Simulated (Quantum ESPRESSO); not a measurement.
# Carriers in BP, part 2 of 5

Wanted: the gap, valleys, effective masses and constant-relaxation-time transport of BP.

Quantum ESPRESSO 7.5; DFT LDA, scalar-relativistic, plane waves, GBRV ultrasoft pseudopotentials.

So far, gap on the ground-state mesh (eV): step 2 (a first look on a coarse mesh) 1.30.

### 3. Ground state

The self-consistent density of the unstrained cell, on which its band runs build.

Input file scf.in:

```
 &control
    calculation='scf',
    prefix='x',
    outdir='./tmp',
    pseudo_dir='./pseudo',
    tprnfor=.true.,
    tstress=.true.,
 /
 &system
    ibrav=0,
    nat=2,
    ntyp=2,
    ecutwfc=40.0,
    ecutrho=240.0,
    occupations='fixed',
    nbnd=6,
 /
 &electrons
    conv_thr=1.0d-12,
    mixing_beta=0.7,
    electron_maxstep=100,
 /
ATOMIC_SPECIES
 B      10.8100  B.upf
 P      30.9738  P.upf
CELL_PARAMETERS angstrom
     0.000000000    2.269000000    2.269000000
     2.269000000    0.000000000    2.269000000
     2.269000000    2.269000000    0.000000000
ATOMIC_POSITIONS crystal
 B      0.000000000   0.000000000   0.000000000
 P      0.250000000   0.250000000   0.250000000
K_POINTS automatic
 10 10 10 0 0 0
```

The run is started by

```bash
> OMP_NUM_THREADS=1 mpirun -n 4 pw.x -nk 4 -in scf.in > scf.out
```

Output:

```text
[banner, memory and clock lines left out]
Program PWSCF v.7.5

     Message from routine setup:
     using ibrav=0 with symmetry is DISCOURAGED, use correct ibrav instead

     G-vector sticks info

     bravais-lattice index     =            0
     lattice parameter (alat)  =       6.0638  a.u.
     unit-cell volume          =     157.6631 (a.u.)^3
     number of atoms/cell      =            2
     number of atomic types    =            2
     number of electrons       =         8.00
     number of Kohn-Sham states=            6
     kinetic-energy cutoff     =      40.0000  Ry
     charge density cutoff     =     240.0000  Ry
     scf convergence threshold =      1.0E-12
     mixing beta               =       0.7000
     number of iterations used =            8  plain     mixing
     Exchange-correlation=  SLA  PZ   NOGX NOGC
                           (   1   1   0   0   0   0   0)

     celldm(1)=   6.063849  celldm(2)=   0.000000  celldm(3)=   0.000000
     celldm(4)=   0.000000  celldm(5)=   0.000000  celldm(6)=   0.000000

     crystal axes: (cart. coord. in units of alat)
               a(1) = (   0.000000   0.707107   0.707107 )
               a(2) = (   0.707107   0.000000   0.707107 )
               a(3) = (   0.707107   0.707107   0.000000 )

     reciprocal axes: (cart. coord. in units 2 pi/alat)
               b(1) = ( -0.707107  0.707107  0.707107 )
               b(2) = (  0.707107 -0.707107  0.707107 )
               b(3) = (  0.707107  0.707107 -0.707107 )

     PseudoPot. # 1 for B  read from file:
     ./pseudo/B.upf
     Pseudo is Ultrasoft + core correction, Zval =  3.0
     Using radial grid of  781 points,  4 beta functions with:
                l(1) =   0
                l(2) =   0
                l(3) =   1
                l(4) =   1
     Q(r) pseudized with  8 coefficients,  rinner =    1.100   1.100   1.100

     PseudoPot. # 2 for P  read from file:
     ./pseudo/P.upf
     Pseudo is Ultrasoft + core correction, Zval =  5.0
     Using radial grid of  903 points,  6 beta functions with:
                l(1) =   0
                l(2) =   0
                l(3) =   1
                l(4) =   1
                l(5) =   2
                l(6) =   2
     Q(r) pseudized with  8 coefficients,  rinner =    1.300   1.300   1.300
                                                       1.300   1.300

     atomic species   valence    mass     pseudopotential
     B                 3.00    10.81000     B ( 1.00)
     P                 5.00    30.97380     P ( 1.00)

     24 Sym. Ops. (no inversion) found

   Cartesian axes

     site n.     atom                  positions (alat units)
         1        B      tau(   1) = (   0.0000000   0.0000000   0.0000000  )
         2        P      tau(   2) = (   0.3535534   0.3535534   0.3535534  )

     number of k points=    47
                       cart. coord. in units 2pi/alat
        k(    1) = (   0.0000000   0.0000000   0.0000000), wk =   0.0020000
        k(    2) = (   0.0707107   0.0707107  -0.0707107), wk =   0.0160000
        k(    3) = (   0.1414214   0.1414214  -0.1414214), wk =   0.0160000
        k(    4) = (   0.2121320   0.2121320  -0.2121320), wk =   0.0160000
        k(    5) = (   0.2828427   0.2828427  -0.2828427), wk =   0.0160000
        k(    6) = (  -0.3535534  -0.3535534   0.3535534), wk =   0.0080000
        k(    7) = (   0.1414214  -0.0000000   0.0000000), wk =   0.0120000
        k(    8) = (   0.2121320   0.0707107  -0.0707107), wk =   0.0480000
        k(    9) = (   0.2828427   0.1414214  -0.1414214), wk =   0.0480000
        k(   10) = (   0.3535534   0.2121320  -0.2121320), wk =   0.0480000
        k(   11) = (  -0.2828427  -0.4242641   0.4242641), wk =   0.0480000
        k(   12) = (  -0.2121320  -0.3535534   0.3535534), wk =   0.0480000
        k(   13) = (  -0.1414214  -0.2828427   0.2828427), wk =   0.0480000
        k(   14) = (  -0.0707107  -0.2121320   0.2121320), wk =   0.0480000
        k(   15) = (   0.0000000  -0.1414214   0.1414214), wk =   0.0240000
        k(   16) = (   0.2828427  -0.0000000   0.0000000), wk =   0.0120000
[...]
k(   40) = (   0.0000000  -0.2828427   0.4242641), wk =   0.0480000
        k(   41) = (  -0.1414214  -0.5656854   0.7071068), wk =   0.0480000
        k(   42) = (  -0.0707107  -0.4949747   0.6363961), wk =   0.0960000
        k(   43) = (  -0.0000000  -0.4242641   0.5656854), wk =   0.0480000
        k(   44) = (  -0.7071068   0.1414214   0.0000000), wk =   0.0240000
        k(   45) = (  -0.1414214  -0.4242641   0.7071068), wk =   0.0480000
        k(   46) = (  -0.0707107  -0.3535534   0.6363961), wk =   0.0480000
        k(   47) = (  -0.7071068   0.2828427   0.0000000), wk =   0.0240000

     Dense  grid:     9841 G-vectors     FFT dimensions: (  30,  30,  30)

     Smooth grid:     5329 G-vectors     FFT dimensions: (  25,  25,  25)

     Initial potential from superposition of free atoms

     starting charge       7.9996, renormalised to       8.0000
     Starting wfcs are    8 randomized atomic wfcs

     per-process dynamical memory:    14.0 Mb

     Self-consistent Calculation

     iteration #  1     ecut=    40.00 Ry     beta= 0.70
     Davidson diagonalization with overlap
     ethr =  1.00E-02,  avg # of iterations =  3.1

     total energy              =     -21.96986667 Ry
     estimated scf accuracy    <       0.16162255 Ry

     iteration #  2     ecut=    40.00 Ry     beta= 0.70
     Davidson diagonalization with overlap
     ethr =  2.02E-03,  avg # of iterations =  2.0

     total energy              =     -22.00445858 Ry
     estimated scf accuracy    <       0.02814759 Ry

     iteration #  3     ecut=    40.00 Ry     beta= 0.70
     Davidson diagonalization with overlap
     ethr =  3.52E-04,  avg # of iterations =  2.1

     total energy              =     -22.00927592 Ry
     estimated scf accuracy    <       0.00036240 Ry

     iteration #  4     ecut=    40.00 Ry     beta= 0.70
     Davidson diagonalization with overlap
     ethr =  4.53E-06,  avg # of iterations =  5.8

     total energy              =     -22.00954889 Ry
     estimated scf accuracy    <       0.00015507 Ry

     iteration #  5     ecut=    40.00 Ry     beta= 0.70
     Davidson diagonalization with overlap
     ethr =  1.94E-06,  avg # of iterations =  2.4

     total energy              =     -22.00959744 Ry
     estimated scf accuracy    <       0.00000737 Ry

     iteration #  6     ecut=    40.00 Ry     beta= 0.70
     Davidson diagonalization with overlap
     ethr =  9.21E-08,  avg # of iterations =  5.2

     total energy              =     -22.00961506 Ry
[...]
iteration #  8     ecut=    40.00 Ry     beta= 0.70
     Davidson diagonalization with overlap
     ethr =  1.30E-09,  avg # of iterations =  1.0

     total energy              =     -22.00961531 Ry
     estimated scf accuracy    <       0.00000007 Ry

     iteration #  9     ecut=    40.00 Ry     beta= 0.70
     Davidson diagonalization with overlap
     ethr =  9.00E-10,  avg # of iterations =  1.0

     total energy              =     -22.00961529 Ry
     estimated scf accuracy    <       0.00000004 Ry

     iteration # 10     ecut=    40.00 Ry     beta= 0.70
     Davidson diagonalization with overlap
     ethr =  4.56E-10,  avg # of iterations =  1.3

     total energy              =     -22.00961529 Ry
     estimated scf accuracy    <          3.8E-09 Ry

     iteration # 11     ecut=    40.00 Ry     beta= 0.70
     Davidson diagonalization with overlap
     ethr =  4.70E-11,  avg # of iterations =  3.0

     total energy              =     -22.00961529 Ry
     estimated scf accuracy    <          2.5E-10 Ry

     iteration # 12     ecut=    40.00 Ry     beta= 0.70
     Davidson diagonalization with overlap
     ethr =  3.10E-12,  avg # of iterations =  4.0

     total energy              =     -22.00961529 Ry
     estimated scf accuracy    <          3.1E-10 Ry

     iteration # 13     ecut=    40.00 Ry     beta= 0.70
     Davidson diagonalization with overlap
     ethr =  3.10E-12,  avg # of iterations =  2.0

     total energy              =     -22.00961529 Ry
     estimated scf accuracy    <          1.2E-10 Ry

     iteration # 14     ecut=    40.00 Ry     beta= 0.70
     Davidson diagonalization with overlap
     ethr =  1.50E-12,  avg # of iterations =  1.1

     total energy              =     -22.00961529 Ry
     estimated scf accuracy    <          5.0E-12 Ry

     iteration # 15     ecut=    40.00 Ry     beta= 0.70
     Davidson diagonalization with overlap
     ethr =  1.00E-13,  avg # of iterations =  4.1

     End of self-consistent calculation

          k = 0.0000 0.0000 0.0000 (   645 PWs)   bands (ev):

    -6.3866   9.0136   9.0136   9.0136  12.3873  12.3873

          k = 0.0707 0.0707-0.0707 (   673 PWs)   bands (ev):

    -6.2067   7.7211   8.7200   8.7200  12.7924  12.7946

          k = 0.1414 0.1414-0.1414 (   661 PWs)   bands (ev):

    -5.6736   5.3890   8.1635   8.1635  13.0098  13.5051

          k = 0.2121 0.2121-0.2121 (   664 PWs)   bands (ev):

    -4.8167   3.0348   7.6769   7.6769  12.9270  13.8283

          k = 0.2828 0.2828-0.2828 (   664 PWs)   bands (ev):

    -3.7475   1.0149   7.3686   7.3686  12.8207  13.7563

          k =-0.3536-0.3536 0.3536 (   652 PWs)   bands (ev):

    -3.0569   0.0006   7.2646   7.2646  12.7792  13.6805

          k = 0.1414-0.0000 0.0000 (   669 PWs)   bands (ev):

    -6.1466   8.1718   8.1718   8.2409  11.9421  13.4879

          k = 0.2121 0.0707-0.0707 (   674 PWs)   bands (ev):

    -5.7306   6.1964   7.5441   8.0165  12.1003  14.1011

          k = 0.2828 0.1414-0.1414 (   663 PWs)   bands (ev):

    -4.9784   3.8774   7.0839   7.4431  12.5821  14.2306

          k = 0.3536 0.2121-0.2121 (   671 PWs)   bands (ev):

    -3.9592   1.7434   6.8697   6.8747  12.7276  14.1707

          k =-0.2828-0.4243 0.4243 (   677 PWs)   bands (ev):

    -3.0107   0.2698   6.4571   6.9146  12.8065  14.1061

          k =-0.2121-0.3536 0.3536 (   670 PWs)   bands (ev):

    -3.2654   0.6322   6.2537   7.1998  13.0154  14.1213

          k =-0.1414-0.2828 0.2828 (   665 PWs)   bands (ev):

    -4.3207   2.4197   6.3023   7.6810  13.2851  13.9287

          k =-0.0707-0.2121 0.2121 (   667 PWs)   bands (ev):

    -5.2652   4.6471   6.6277   8.2691  13.4331  13.4891

          k = 0.0000-0.1414 0.1414 (   676 PWs)   bands (ev):

    -5.9087   6.7665   7.3695   8.7486  12.8634  13.1777

          k = 0.2828-0.0000 0.0000 (   673 PWs)   bands (ev):

    -5.4337   6.4450   6.8615   6.8615  11.1368  15.0562

          k = 0.3536 0.0707-0.0707 (   670 PWs)   bands (ev):

[...]
k = 0.4243 0.1414-0.1414 (   676 PWs)   bands (ev):

[...]
k =-0.2121-0.4950 0.4950 (   676 PWs)   bands (ev):

[...]
k =-0.1414-0.4243 0.4243 (   685 PWs)   bands (ev):

[...]
k =-0.0707-0.3536 0.3536 (   677 PWs)   bands (ev):

[...]
k = 0.0000-0.2828 0.2828 (   660 PWs)   bands (ev):

[...]
k = 0.4243 0.0000-0.0000 (   665 PWs)   bands (ev):

[...]
k = 0.4950 0.0707-0.0707 (   682 PWs)   bands (ev):

[...]
k =-0.1414-0.5657 0.5657 (   680 PWs)   bands (ev):

[...]
k =-0.0707-0.4950 0.4950 (   681 PWs)   bands (ev):

[...]
k =-0.0000-0.4243 0.4243 (   682 PWs)   bands (ev):

[...]
k = 0.5657-0.0000 0.0000 (   676 PWs)   bands (ev):

[...]
k =-0.0707-0.6364 0.6364 (   676 PWs)   bands (ev):

[...]
k = 0.0000-0.5657 0.5657 (   678 PWs)   bands (ev):

[...]
k =-0.7071 0.0000 0.0000 (   692 PWs)   bands (ev):

[...]
k = 0.2828 0.1414 0.0000 (   668 PWs)   bands (ev):

[...]
k = 0.3536 0.2121-0.0707 (   666 PWs)   bands (ev):

[...]
k =-0.2828-0.4243 0.5657 (   671 PWs)   bands (ev):

[...]
k =-0.2121-0.3536 0.4950 (   676 PWs)   bands (ev):

[...]
k = 0.4243 0.1414-0.0000 (   670 PWs)   bands (ev):

[...]
k =-0.2121-0.4950 0.6364 (   670 PWs)   bands (ev):

[...]
k =-0.1414-0.4243 0.5657 (   679 PWs)   bands (ev):

[...]
k =-0.0707-0.3536 0.4950 (   675 PWs)   bands (ev):

[...]
k = 0.0000-0.2828 0.4243 (   675 PWs)   bands (ev):

[...]
k =-0.1414-0.5657 0.7071 (   676 PWs)   bands (ev):

[...]
k =-0.0707-0.4950 0.6364 (   683 PWs)   bands (ev):

[...]
k =-0.0000-0.4243 0.5657 (   676 PWs)   bands (ev):

    -1.6686   1.1463   2.7339   5.1316  12.2940  16.1269

          k =-0.7071 0.1414 0.0000 (   674 PWs)   bands (ev):

    -1.4710   0.6790   4.3224   4.3560  11.3603  11.7145

          k =-0.1414-0.4243 0.7071 (   676 PWs)   bands (ev):

    -2.1434   1.6022   3.3544   4.7056  13.5407  14.5965

          k =-0.0707-0.3536 0.6364 (   684 PWs)   bands (ev):

    -1.5812   1.1221   3.1065   4.3307  13.8183  15.1503

          k =-0.7071 0.2828 0.0000 (   682 PWs)   bands (ev):

    -1.3096   1.0047   3.4697   3.6318  13.5513  14.3221

     highest occupied, lowest unoccupied level (ev):     9.0136   10.1988

!    total energy              =     -22.00961529 Ry
     estimated scf accuracy    <          7.7E-13 Ry

     The total energy is the sum of the following terms:
     one-electron contribution =       6.69695102 Ry
     hartree contribution      =       1.25914563 Ry
     xc contribution           =      -8.98247240 Ry
     ewald contribution        =     -20.98323955 Ry

     convergence has been achieved in  15 iterations

     Forces acting on atoms (cartesian axes, Ry/au):

     atom    1 type  1   force =    -0.00000000    0.00000000   -0.00000000
     atom    2 type  2   force =     0.00000000    0.00000000    0.00000000

     Total force =     0.000000     Total SCF correction =     0.000000

     Computing stress (Cartesian axis) and pressure

          total   stress  (Ry/bohr**3)                   (kbar)     P=      -49.32
  -0.00033527  -0.00000000  -0.00000000          -49.32       -0.00       -0.00
  -0.00000000  -0.00033527   0.00000000           -0.00      -49.32        0.00
  -0.00000000   0.00000000  -0.00033527           -0.00        0.00      -49.32

     XML data file, charge density, pseudopotentials, collected wavefunctions
```

The job ended after 2.4 s (4 MPI ranks of Intel Xeon Platinum 8375C at 2.90GHz (Ice Lake), shared host; peak memory 0.08 GiB; 8.8 s of CPU time).

Numbers from this step:

```
free energy                  : -299.4561 eV
energy per atom              : -149.7280 eV
pressure                     : -4.932 GPa
gap on the ground-state mesh : 1.185 eV
```

At this level the gap is 1.19 eV on the k-mesh of the self-consistent run, which can miss the band edges.

(Continued in part 3 of 5.)

[Launcher and loader lines and one remark on files are left out of these logs.]

[Logs are printed without paths, hosts, clocks, repeated set-up lines and the standing remarks that a program may print on its own settings, such as how far it seeks lower states.]

[Hosts, paths, dates, database ids (printed as entryN), source tags and the programs' standing remarks are cut or masked in the printed files.]
